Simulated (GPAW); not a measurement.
Two runs on SnO2 (Cassiterite).

```cif
data_structure
_symmetry_space_group_name_H-M 'P 1'
_symmetry_Int_Tables_number 1
_cell_length_a 4.7380
_cell_length_b 4.7380
_cell_length_c 3.1865
_cell_angle_alpha 90.000
_cell_angle_beta 90.000
_cell_angle_gamma 90.000
_cell_volume 71.53
loop_
_atom_site_label
_atom_site_type_symbol
_atom_site_fract_x
_atom_site_fract_y
_atom_site_fract_z
_atom_site_occupancy
Sn1 Sn 0.00000 0.00000 0.00000 1
Sn2 Sn 0.50000 0.50000 0.50000 1
O3 O 0.30710 0.30710 0.00000 1
O4 O 0.19290 0.80710 0.50000 1
O5 O 0.69290 0.69290 0.00000 1
O6 O 0.80710 0.19290 0.50000 1
```

The cell and positions come from the Crystallography Open Database and are kept as given unless a step says otherwise.

The first (GPAW, one-shot HSE06 on PBE, PAW, 4×4×6 mesh, static) moved the gap on the mesh from 1.31 eV to 3.05 eV.

Q: What gap does the second give (GPAW, G0W0 on PBE, extrapolated in the cutoff, PAW, 4×4×6 mesh, screening to 200 eV, Godby-Needs plasmon pole)?

3.27 eV, that is +0.22 eV from the first. The hybrid holds a fixed share of exchange, while G0W0 computes the screening of this system.

These stock PAW sets were not made for GW.

In the G0W0, extrapolated in the cutoff run levels were corrected at 1 k point alone, so a gap called «on the mesh» is the least over those, and an edge elsewhere would be missed.

Wall times in the study that this comes from, which may hold more runs than are used here (GPAW, SnO2, 6 atoms, cutoff 600 eV), all on 8 MPI ranks of Arm Neoverse V2, shared host:

| run | level | k-mesh | bands | screening cutoff | frequencies | wall time |
| --- | --- | --- | --- | --- | --- | --- |
| SCF | PBE | 6×6×8 | – | – | – | 25 s |
| states at fixed density | PBE | 4×4×6 | 469 | – | – | 60 s |
| hybrid levels | HSE06 on PBE | 4×4×6 | – | – | – | 3.2 s |
| G0W0 | PBE | 4×4×6 | – | 200 eV | plasmon pole | 22 min |

Each time is that of one step. Some steps read the files of earlier runs, which need not all be listed here.

[Paths, hosts, dates, memory and timing lines, banners, echoed tables and standing remarks are left out of the program output.]

[Logs are printed without paths, hosts, clocks, repeated set-up lines and the standing remarks that a program may print on its own settings, such as how far it seeks lower states.]

[Runs of the session that timed out or met a known fault of the program may be left out.]

[Hosts, paths, dates, database ids (printed as entryN), source tags and the programs' standing remarks are cut or masked in the printed files.]
